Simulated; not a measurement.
**Y_Al in AlN (P6_3mc), charge 0**

How does the lattice of AlN (P6_3mc) respond to Y_Al at charge 0, and which states lie at the filling edge? The model is a cell of 72 host atoms with 1 Al taken out and 1 Y put in.

Program: an electronic-structure code. Level of theory: plane-wave PAW DFT, r2SCAN; relaxation and single points of a defect supercell. Results are calculated unless marked as measured.

## (1) Starting point

The cell holds 72 atoms: 35 Al, 36 N and 1 Y. Cell: a = 9.320 Å, b = 9.320 Å, c = 9.956 Å, α = 90.0°, β = 90.0°, γ = 120.0°. It derives from AlN (space group P6_3mc). Nearest the centre at fractional (0.444, 0.556, 0.500): Y34 at 0.00 Å, N11 at 1.89 Å, N43 at 1.89 Å, N35 at 1.89 Å, N40 at 1.90 Å, Al9 at 3.07 Å, Al13 at 3.07 Å, Al41 at 3.07 Å.

As a file:

```xyz
72
Lattice="9.3196 0.0000 0.0000 -4.6598 8.0710 0.0000 0.0000 0.0000 9.9565" Properties=species:S:1:pos:R:3 pbc="T T T"
Al    1.5533    0.8968    2.4852
Al    0.0000    1.7936    4.9743
N     1.5533    0.8968    4.3848
N     0.0000    1.7936    1.8957
Al    1.5533    0.8968    7.4634
Al    0.0000    1.7936    9.9525
N     1.5533    0.8968    9.3631
N     0.0000    1.7936    6.8739
Al    0.0000    3.5871    2.4852
Al   -1.5533    4.4839    4.9743
N     0.0000    3.5871    4.3848
N    -1.5533    4.4839    1.8957
Al    0.0000    3.5871    7.4634
Al   -1.5533    4.4839    9.9525
N     0.0000    3.5871    9.3631
N    -1.5533    4.4839    6.8739
Al   -1.5533    6.2774    2.4852
Al   -3.1065    7.1742    4.9743
N    -1.5533    6.2774    4.3848
N    -3.1065    7.1742    1.8957
Al   -1.5533    6.2774    7.4634
Al   -3.1065    7.1742    9.9525
N    -1.5533    6.2774    9.3631
N    -3.1065    7.1742    6.8739
Al    4.6598    0.8968    2.4852
Al    3.1065    1.7936    4.9743
N     4.6598    0.8968    4.3848
N     3.1065    1.7936    1.8957
Al    4.6598    0.8968    7.4634
Al    3.1065    1.7936    9.9525
N     4.6598    0.8968    9.3631
N     3.1065    1.7936    6.8739
Al    3.1065    3.5871    2.4852
Y     1.5533    4.4839    4.9743
N     3.1065    3.5871    4.3848
N     1.5533    4.4839    1.8957
Al    3.1065    3.5871    7.4634
Al    1.5533    4.4839    9.9525
N     3.1065    3.5871    9.3631
N     1.5533    4.4839    6.8739
Al    1.5533    6.2774    2.4852
Al    0.0000    7.1742    4.9743
N     1.5533    6.2774    4.3848
N     0.0000    7.1742    1.8957
Al    1.5533    6.2774    7.4634
Al    0.0000    7.1742    9.9525
N     1.5533    6.2774    9.3631
N     0.0000    7.1742    6.8739
Al    7.7663    0.8968    2.4852
Al    6.2130    1.7936    4.9743
N     7.7663    0.8968    4.3848
N     6.2130    1.7936    1.8957
Al    7.7663    0.8968    7.4634
Al    6.2130    1.7936    9.9525
N     7.7663    0.8968    9.3631
N     6.2130    1.7936    6.8739
Al    6.2130    3.5871    2.4852
Al    4.6598    4.4839    4.9743
N     6.2130    3.5871    4.3848
N     4.6598    4.4839    1.8957
Al    6.2130    3.5871    7.4634
Al    4.6598    4.4839    9.9525
N     6.2130    3.5871    9.3631
N     4.6598    4.4839    6.8739
Al    4.6598    6.2774    2.4852
Al    3.1065    7.1742    4.9743
N     4.6598    6.2774    4.3848
N     3.1065    7.1742    1.8957
Al    4.6598    6.2774    7.4634
Al    3.1065    7.1742    9.9525
N     4.6598    6.2774    9.3631
N     3.1065    7.1742    6.8739
```

The host's dielectric constants go in as inputs: (4.49, 4.49, 4.72) for the electrons alone, (8.15, 8.15, 9.65) with the ions, computed on the host (DFPT, PBEsol, on the r2SCAN cell), and a cell off the functional's own equilibrium shifts the ionic part.

The cell's shortest repeat is 9.3 Å.

## (2) Relaxing the atoms, r2SCAN

Random displacements of about 0.05 Å break the site symmetry at the start, so that the relaxation can reach a distorted minimum if there is one. Forces are taken at one point at (¼, ¼, ¼).

q0.relax/input.yaml reads:

```yaml
crystal:
  lattice:
    - [3.10652185, 3.0e-08, 0.0]
    - [-1.55326095, 2.69032682, 0.0]
    - [0.0, 0.0, 4.97823886]
  atoms:
    - { symbol: Al, position: [0.66666667, 0.33333333, 0.49920333] }
    - { symbol: Al, position: [0.33333333, 0.66666667, 0.99920333] }
    - { symbol: "N", position: [0.66666667, 0.33333333, 0.88079667] }
    - { symbol: "N", position: [0.33333333, 0.66666667, 0.38079667] }
  supercell: [3, 3, 2]
  defects: [{ substitution: { at: 33, symbol: "Y" } }]
basis:
  ecutwfc: 500
  xc_grid: 2
hamiltonian:
  xc: r2scan
  pseudopotentials: { kind: paw, paw: { folder: soft_1 } }
kpoints:
  mp_grid: { grid: [1, 1, 1], shift: [0.25, 0.25, 0.25] }
scf:
  occupations: { method: fixed }
  max_iter: 60
output:
  forces: true
  charged_corrections: { epsilon: [4.49, 4.49, 4.72], static_epsilon: [8.15, 8.15, 9.65] }
relax:
  f_tol: 0.02
  max_steps: 80
  random_displacement: { amplitude: 0.05, seed: 881 }
checkpoint:
  write: "../q0.relax.run"
  compress: false
  write_wavefunctions: true
  write_every: 100000
```

Run with:

```bash
> dft run input.yaml --threads 4 --pin off --max-ram 7536MiB --backend cpu --events-out ev --progress --plain --runs-dir out
```

Numbers of over 12 decimals in the logs are rounded to 6 here.

Output:

```text
[... repeated set-up lines and file paths are left out, and long positions are rounded to six places ...]
Engine: dft, aarch64-unknown-linux-gnu
Pseudopotentials: kind: paw
Pseudopotential: Al, paw, valence charge 3, recommended cutoff 500 eV (meta_gga), soft_1/Al.paw
Pseudopotential: N, paw, valence charge 5, recommended cutoff 500 eV (meta_gga), soft_1/N.paw
Pseudopotential: Y, paw, valence charge 11, recommended cutoff 500 eV (meta_gga), soft_1/Y.paw
Functional definition: r2SCAN
  parameter k0 = 0.174
  parameter k1 = 0.065
  parameter a1 = 4.9479
  exchange = r2scan_x(k0 = k0, k1 = k1, a1 = a1)
  correlation = r2scan_c
Crystal: 72 atoms, lattice volume = 748.907 Å³
Basis set: ecut = 500 eV, 18913 PW (Γ), exchange–correlation on 144×144×150 points (8 copies of the dense FFT grid, shifted against one another)
Bands: 220, of which v1, the nominal top of the filled ones, is band 148 counted from 1 (147 counted from 0)
Symmetry: 1 space group operations
k-points: 1
Non-local potential: Al, projectors of the file, l = 0: 2, l = 1: 2, l = 2: 1
Non-local potential: N, projectors of the file, l = 0: 2, l = 1: 2, l = 2: 1
Non-local potential: Y, projectors of the file, l = 0: 3, l = 1: 2, l = 2: 2, l = 3: 1
PAW form: soft (Blöchl's): semilocal exchange-correlation on the pseudo side does not see the compensation charge
PAW frozen core: Al, regenerated for the run's functional (the file was generated under x = pbe(κ = 0.804, μ = 0.219515), c = pbe(β = 0.066725))
PAW frozen core: N, regenerated for the run's functional (the file was generated under x = pbe(κ = 0.804, μ = 0.219515), c = pbe(β = 0.066725))
PAW frozen core: Y, regenerated for the run's functional (the file was generated under x = pbe(κ = 0.804, μ = 0.219515), c = pbe(β = 0.066725))
PAW one-centre angular grid: Al, 302 points (default); XC on 160 Gauss nodes
PAW one-centre angular grid: N, 302 points (default); XC on 160 Gauss nodes
PAW one-centre angular grid: Y, 590 points (default); XC on 160 Gauss nodes
Initial density: superposition of atomic densities (chi_scale 0.1, normalization cell, long waves kept (reshape's long-wave potential 0.26 eV rms))
Initial wavefunctions: pseudopotential atomic-orbital guess
Functional: x = r2scan, c = r2scan; τ floored in thin density (d = 2e-4 eV/Å³)
SCF iter   1: F=—  HF=-36779.488667 eV  |F-HF|=—  |Δ(HF+E_count)|=         —  Δρ=1.36e-1  dr2=1.79e2  dr2_τ=2.02e1  ethr=3.10e-3  ⟨swp⟩=5.0  Hψ=714  notcnv=0  defer=67
preconditioner: auto → Resta (q_TF=auto, 2.337 Å⁻¹)  ε∞=3.4  [insulator: Δε(μ)=5.241 eV  Ē_g=14.997 eV  n_scr=162 (ndim 8)  ℏωp=23.0 eV  f_vac=0.000  ε∞_Penn≈3.4]
SCF iter   2: F=—  HF=-36734.579927 eV  |F-HF|=—  |Δ(HF+E_count)|=    4.49e1  Δρ=4.77e-2  dr2=1.51e1  dr2_τ=3.61e0  ethr=3.10e-3  ⟨swp⟩=4.0  Hψ=393  notcnv=0  defer=64
SCF iter   3: F=—  HF=-36737.410346 eV  |F-HF|=—  |Δ(HF+E_count)|=    2.83e0  Δρ=2.35e-2  dr2=2.86e0  dr2_τ=1.89e-1  ethr=3.10e-3  ⟨swp⟩=3.0  Hψ=385  notcnv=0  defer=68
SCF iter   4: F=—  HF=-36737.691806 eV  |F-HF|=—  |Δ(HF+E_count)|=   2.81e-1  Δρ=3.51e-3  dr2=6.44e-2  dr2_τ=2.12e-2  ethr=9.65e-4  ⟨swp⟩=3.0  Hψ=310  notcnv=0  defer=69
SCF iter   5: F=—  HF=-36737.700616 eV  |F-HF|=—  |Δ(HF+E_count)|=   8.81e-3  Δρ=1.17e-3  dr2=9.12e-3  dr2_τ=1.76e-3  ethr=2.18e-5  ⟨swp⟩=3.0  Hψ=280  notcnv=0  defer=70
SCF iter   6: F=—  HF=-36737.699328 eV  |F-HF|=—  |Δ(HF+E_count)|=   1.29e-3  Δρ=3.59e-4  dr2=7.24e-4  dr2_τ=1.10e-4  ethr=3.08e-6  ⟨swp⟩=2.0  Hψ=341  notcnv=0  defer=70
SCF iter   7: F=—  HF=-36737.699551 eV  |F-HF|=—  |Δ(HF+E_count)|=   2.22e-4  Δρ=6.87e-5  dr2=3.11e-5  dr2_τ=2.70e-6  ethr=2.45e-7  ⟨swp⟩=2.0  Hψ=304  notcnv=0  defer=70
SCF iter   8: F=-36737.699554 eV  HF=-36737.699559 eV  |F-HF|=5.04e-6  |Δ(HF+E_count)|=   8.65e-6  Δρ=3.12e-5  dr2=6.95e-6  dr2_τ=1.12e-6  ethr=3.38e-9  ⟨swp⟩=4.0  Hψ=595  notcnv=0
SCF 1 converged in 8 iterations: F = -36737.699554 eV  dr2 = 6.95e-6
  greatest PAW one-centre occupation: 0.998 electrons in one spin orbital (limit 2), on the Y atom at site 33 (counted from 0), in its partial waves of l = 0
relax step   1: F+E_penalty+E_count = -36737.69955440 eV  Δ(F+E_penalty+E_count) = +0.000e0 eV  max|allowed force component| = 1.005e1 eV/Å  Δτ_max = 0.0000 Å  (8 SCF iters, dr2 threshold 1.00e-5 eV, accepted)
[... the SCF cycles and remarks between the steps are left out from here to the last step ...]
relax step   2: F+E_penalty+E_count = -36743.08696133 eV  Δ(F+E_penalty+E_count) = -5.387e0 eV  max|allowed force component| = 2.481e0 eV/Å  Δτ_max = 0.1987 Å  (6 SCF iters, dr2 threshold 1.00e-4 eV, accepted)
relax step   3: F+E_penalty+E_count = -36744.01513176 eV  Δ(F+E_penalty+E_count) = -9.282e-1 eV  max|allowed force component| = 4.537e-1 eV/Å  Δτ_max = 0.1247 Å  (6 SCF iters, dr2 threshold 1.00e-4 eV, accepted)
relax step   4: F+E_penalty+E_count = -36744.03314890 eV  Δ(F+E_penalty+E_count) = -1.802e-2 eV  max|allowed force component| = 1.663e-1 eV/Å  Δτ_max = 0.0305 Å  (5 SCF iters, dr2 threshold 1.29e-5 eV, accepted)
relax step   5: F+E_penalty+E_count = -36744.03564642 eV  Δ(F+E_penalty+E_count) = -2.498e-3 eV  max|allowed force component| = 1.237e-2 eV/Å  Δτ_max = 0.0059 Å  (4 SCF iters, dr2 threshold 1.73e-6 eV, accepted)
iter 1 solved again at ethr=5.76e-10 eV; its pass at ethr=3.10e-3 eV (dr2=1.70e-6 eV) is discarded
SCF iter   1: F=—  HF=-36744.035647 eV  |F-HF|=—  |Δ(HF+E_count)|=         —  Δρ=1.56e-5  dr2=1.70e-6  dr2_τ=1.30e-7  ethr=5.76e-10  ⟨swp⟩=1.0  Hψ=507  notcnv=0  defer=65
SCF iter   2: F=—  HF=-36744.035647 eV  |F-HF|=—  |Δ(HF+E_count)|=   1.55e-7  Δρ=9.18e-6  dr2=5.86e-7  dr2_τ=2.48e-8  ethr=5.76e-10  ⟨swp⟩=2.0  Hψ=265  notcnv=0  defer=65
SCF iter   3: F=—  HF=-36744.035647 eV  |F-HF|=—  |Δ(HF+E_count)|=   1.70e-7  Δρ=3.64e-6  dr2=1.02e-7  dr2_τ=1.94e-8  ethr=1.98e-10  ⟨swp⟩=2.0  Hψ=267  notcnv=0  defer=65
SCF iter   4: F=-36744.035647 eV  HF=-36744.035647 eV  |F-HF|=5.17e-10  |Δ(HF+E_count)|=   4.34e-9  Δρ=5.19e-7  dr2=1.43e-9  dr2_τ=1.59e-10  ethr=3.38e-11  ⟨swp⟩=4.0  Hψ=521  notcnv=0
SCF 6 converged in 4 iterations: F = -36744.035647 eV  dr2 = 1.43e-9
relax step   6: F+E_penalty+E_count = -36744.03564685 eV  Δ(F+E_penalty+E_count) = -4.350e-7 eV  max|allowed force component| = 1.248e-2 eV/Å  Δτ_max = 0.0000 Å  (4 SCF iters, accepted)
NSCF: frozen V_eff on 1 k-points
the band table was solved once a step of the walk had ended and its energy, with any forces and stress, was formed, with the checks that follow a solve (1213 applications of the Hamiltonian). They found nothing against the state; [...]
iter 1 solved again at ethr=1.00e-12 eV; its pass at ethr=3.10e-3 eV (dr2=1.44e-9 eV) is discarded
SCF iter   1: F=—  HF=-36744.035647 eV  |F-HF|=—  |Δ(HF+E_count)|=         —  Δρ=5.18e-7  dr2=1.43e-9  dr2_τ=1.58e-10  ethr=1.00e-12  ⟨swp⟩=2.0  Hψ=733  notcnv=0
SCF iter   2: F=-36744.035647 eV  HF=-36744.035647 eV  |F-HF|=3.06e-10  |Δ(HF+E_count)|=  4.66e-10  Δρ=2.88e-7  dr2=4.49e-10  dr2_τ=2.13e-11  ethr=1.00e-12  ⟨swp⟩=2.0  Hψ=372  notcnv=0
SCF 7 converged in 2 iterations: F = -36744.035647 eV  dr2 = 4.49e-10
NSCF: frozen V_eff on 1 k-points
the band table was solved once a step of the walk had ended and its energy, with any forces and stress, was formed, with the checks that follow a solve (781 applications of the Hamiltonian). They found nothing against the state; [...]
SCF converged after 2 iterations
Free energy (F): -36744.035647 eV
Harris-Foulkes:  -36744.035647 eV  (|F-HF|=3.06e-10)
Internal energy: -36744.035647 eV  (E = F + TS)
E sigma→0 (E₀):  -36744.035647 eV
Fermi energy:    7.291404 eV
--- Per-component energies (eV) ---
  E_band       = 354.155104
  E_kinetic    = 5996.252219
  E_local      = -8222.847600  (includes V_loc(G=0)·N_el)
  E_nonlocal   = 1591.031120
  E_hartree    = 3062.644835
  E_xc         = -3614.307600
  E_vxc        = -4454.944512  (∫ρ·V_xc dr)
  E_paw        = -24138.476981  (= ΣΔE_a)
  E_vpaw       = -918.669053  (= ΣTr[D̂ρ^β])
  E_aug_tail   = 0.000339  (compensation charges beyond the density's cutoff)
  E_vtau       = 238.042885  (kinetic-family band-sum trace: ∫τ·v_τ [+ j·A + Jᵃ·Aᵃ] dr)
  E_ewald      = -11415.009910
  E_core_change = -3.322069  (= ΣΔE_core)
  E_smearing   = -0.000000  (= −TS)
  E_closure    = 0.000000  (closes the sum)
  Σ components = -36744.035647   (vs F -36744.035647, Δ=0.00e0)
--- Forces (eV/Å), atoms counted from 1 ---
  atom   1  Al     0.00128546    -0.00234036    -0.00100265
  atom   2  Al     0.00288888     0.00730657     0.00178622
  [... 6 atoms left out ...]
  atom   9  Al     0.00012515     0.00466737    -0.00743214
  [... 1 atom left out ...]
  atom  11  N      0.00097084     0.00011787     0.00640624
  [... 1 atom left out ...]
  atom  13  Al    -0.00020351     0.00390182    -0.00459989
  [... 20 atoms left out ...]
  atom  34  Y     -0.00263724    -0.00150209    -0.00142053
  atom  35  N     -0.00192324     0.00037030     0.00181406
  [... 1 atom left out ...]
  atom  37  Al    -0.00130829     0.00100769     0.00021358
  [... 2 atoms left out ...]
  atom  40  N     -0.00171637     0.00200075     0.01124470
  atom  41  Al     0.00066617     0.00117284    -0.00702404
  [... 1 atom left out ...]
  atom  43  N     -0.00019436    -0.00084788    -0.00010766
  [... 1 atom left out ...]
  atom  45  Al    -0.00501510    -0.00311764    -0.00369580
  [... 27 atoms left out ...]
  max |Σ_I F_I| component: 2.11e-2 eV/Å
--- Band table (eV) ---
  k-point 0: bands = ["-33.3037", "-13.2697", "-13.2620", "-13.1705", [... 212 left out ...] "18.0802", "18.1178", "18.1643", "18.3474"]
--- Relaxed structure (6 steps of the walk, 6 accepted, 0 SCFs on fresh bases) ---
  F+E_penalty+E_count = -36744.03564685 eV   max|allowed force component| = 1.248e-2 eV/Å
  atoms:
    - { symbol: Al, position: [0.221604, 0.110578, 0.249658] }
    - { symbol: Al, position: [0.104915, 0.218451, 0.499145] }
    [... 6 atoms left out ...]
    - { symbol: Al, position: [0.214517, 0.440625, 0.244464] }
    [... 1 atom left out ...]
    - { symbol: N, position: [0.191519, 0.429497, 0.430306] }
    [... 1 atom left out ...]
    - { symbol: Al, position: [0.218943, 0.442792, 0.757912] }
    [... 20 atoms left out ...]
    - { symbol: Y, position: [0.444303, 0.554707, 0.496364] }
    - { symbol: N, position: [0.570063, 0.429006, 0.430196] }
    [... 1 atom left out ...]
    - { symbol: Al, position: [0.556411, 0.442676, 0.758030] }
    [... 2 atoms left out ...]
    - { symbol: N, position: [0.444124, 0.555025, 0.716439] }
    - { symbol: Al, position: [0.558410, 0.784529, 0.244516] }
    [... 1 atom left out ...]
    - { symbol: N, position: [0.569545, 0.807517, 0.430391] }
    [... 1 atom left out ...]
    - { symbol: Al, position: [0.556341, 0.780188, 0.757898] }
    [... 27 atoms left out ...]
```

Elapsed: 86 s, on 4 threads of Arm Neoverse V1, shared host; peak memory 1.7 GiB.

Step by step:

| step | energy less that of the first step (eV) | largest force component (eV/Å) |
| --- | --- | --- |
| 1 | 0.0000 | 10.0520 |
| 2 | -5.3874 | 2.4805 |
| 3 | -6.3156 | 0.4537 |
| 4 | -6.3336 | 0.1663 |
| 5 | -6.3361 | 0.0124 |
| 6 | -6.3361 | 0.0125 |

The atoms that moved most (Å, from the sites as typed, ahead of the random displacement, the mean shift of all atoms taken out):

| atom | dx | dy | dz | length |
| --- | --- | --- | --- | --- |
| N35 | 0.211 | -0.122 | -0.103 | 0.264 |
| N11 | -0.213 | -0.118 | -0.102 | 0.264 |
| N43 | -0.005 | 0.243 | -0.101 | 0.263 |
| N40 | 0.003 | -0.001 | 0.258 | 0.258 |
| Al37 | 0.020 | -0.011 | 0.083 | 0.086 |
| Al13 | -0.019 | -0.010 | 0.082 | 0.084 |
| Al45 | 0.000 | 0.022 | 0.081 | 0.084 |
| Al33 | 0.051 | -0.030 | -0.055 | 0.081 |

The largest force component ends at 0.0125 eV/Å, within the tolerance of 0.02 eV/Å. The energy fell by 6.34 eV, counted from the randomly displaced start.

Neighbours of Y34 at the end:

| atom | distance (Å) |
| --- | --- |
| N35 | 2.134 |
| N43 | 2.144 |
| N11 | 2.144 |
| N40 | 2.191 |
| N36 | 2.985 |
| Al33 | 3.116 |
| Al41 | 3.119 |
| Al9 | 3.119 |
| Al26 | 3.145 |
| Al58 | 3.145 |
| Al2 | 3.149 |
| Al66 | 3.149 |
| Al10 | 3.155 |
| Al42 | 3.155 |
| Al37 | 3.172 |
| Al13 | 3.176 |

(Part 1 of 2 ends here.)

[Logs are printed without paths, hosts, clocks, repeated set-up lines and the standing remarks that a program may print on its own settings, such as how far it seeks lower states.]

[Hosts, paths, dates, database ids (printed as entryN), source tags and the programs' standing remarks are cut or masked in the printed files.]

[A defect's name tells the site on which it was built; relaxed atoms can leave that site.]

[For some hosts the program warned that the k-mesh of the response run may be too coarse for force constants and the static dielectric constant; such warnings are not shown here.]
